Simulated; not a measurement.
# Calculated records

```json
{"subject": "Lattice dynamics of RbBr (Fm-3m)", "lattice_ang": [[-0.0, 3.3344, 3.3344], [3.3344, -0.0, 3.3344], [3.3344, 3.3344, -0.0]], "atoms": [["Rb", 0.0, 1.0, 1.0], ["Br", 0.5, 0.5, 0.5]], "method": "DFT LDA, scalar-relativistic, plane waves, PAW; PAW set soft_1", "program": "unnamed code", "settings_of_one_run": "cutoff 420 eV, 8×8×8 k-mesh, 4×4×4 q-mesh, fixed occupations, PAW set soft 1", "cost": "5 runs, 2.2 min in all on 4 threads of Arm Neoverse V1, shared host (the runs of this entry)", "notes": "The database entry behind the starting cell differs from later determinations by our own check (about 0.5 % short). The PAW files were made for PBE and serve the other functionals too. With the macroscopic field of the longitudinal modes the top of the zone-centre spectrum lies at 132 cm⁻¹, against 99 cm⁻¹ without it. These are harmonic frequencies at zero temperature: anharmonic shifts, linewidths and thermal expansion are left out.", "results": {"space_group_after_relaxation_within_0p01_a": "Fm-3m", "volume_per_atom": "37.1 Å³", "gap_on_the_k_mesh": "4.16 eV", "highest_optical_mode_at_the_zone_centre_no_lo_to_term": "99.2 cm⁻¹", "top_of_the_zone_centre_spectrum_with_the_field": "132 cm⁻¹", "lowest_optical_zone_centre_mode": "99.2 cm⁻¹", "mean_high_frequency_dielectric_constant": "2.73", "mean_static_dielectric_constant": "4.86", "largest_born_charge_third_of_the_trace": "1.14 e", "lowest_mode_on_the_q_mesh_acoustic_modes_at_gamma_apart": "22.0 cm⁻¹", "highest_frequency_on_the_path_or_at_a_solved_wavevector": "132 cm⁻¹", "zero_point_energy_per_atom": "14.2 meV", "heat_capacity_at_300_k": "24.6 J/(mol atoms K)", "vibrational_entropy_at_300_k": "52.0 J/(mol atoms K)", "debye_temperature_second_moment": "150 K", "imaginary_modes_on_the_4x4x4_q_mesh": "none"}}
```

[Logs are printed without paths, hosts, clocks, repeated set-up lines and the standing remarks that a program may print on its own settings, such as how far it seeks lower states.]

[Hosts, paths, dates, database ids (printed as entryN), source tags and the programs' standing remarks are cut or masked in the printed files.]
